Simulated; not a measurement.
Records of electronic-structure calculations.

```
! title: RbCl (Pm-3m): phonons and vibrational spectra
! method: DFT LDA, scalar-relativistic, plane waves, PAW; PAW set soft_1
! program: unnamed code
! settings of one run: cutoff 420 eV, 8×8×8 k-mesh, 4×4×4 q-mesh, fixed occupations, PAW set soft 1
! cost: 3 runs, 1.8 min in all on 4 threads of Arm Neoverse V1, shared host (the runs of this entry)
! notes: The PAW files were made for PBE and serve the other functionals too. With the macroscopic field of the longitudinal modes the top of the zone-centre spectrum lies at 183 cm⁻¹, against 120 cm⁻¹ without it. These are harmonic frequencies at zero temperature: anharmonic shifts, linewidths and thermal expansion are left out.
! space group (within 0.01 Å): Pm-3m
! volume per atom: 27.1 Å³
! gap on the k-mesh: 5.10 eV
! highest optical mode at the zone centre (no LO-TO term): 120 cm⁻¹
! top of the zone-centre spectrum with the field: 183 cm⁻¹
! lowest optical zone-centre mode: 120 cm⁻¹
! mean high-frequency dielectric constant: 2.90
! mean static dielectric constant: 6.73
! largest Born charge (third of the trace): 1.23 e
! lowest mode on the q mesh (acoustic modes at Γ apart): 39.5 cm⁻¹
! highest frequency on the path or at a solved wavevector: 183 cm⁻¹
! zero-point energy per atom: 19.1 meV
! heat capacity at 300 K: 24.4 J/(mol atoms K)
! vibrational entropy at 300 K: 44.7 J/(mol atoms K)
! Debye temperature (second moment): 202 K
! imaginary modes on the 4×4×4 q mesh: none
CELL_PARAMETERS angstrom
3.78488 0.00000 0.00000
0.00000 3.78488 0.00000
0.00000 0.00000 3.78488
ATOMIC_POSITIONS crystal
Rb 0.00000 0.00000 0.00000
Cl 0.50000 0.50000 0.50000
```

[Logs are printed without paths, hosts, clocks, repeated set-up lines and the standing remarks that a program may print on its own settings, such as how far it seeks lower states.]

[Hosts, paths, dates, database ids (printed as entryN), source tags and the programs' standing remarks are cut or masked in the printed files.]
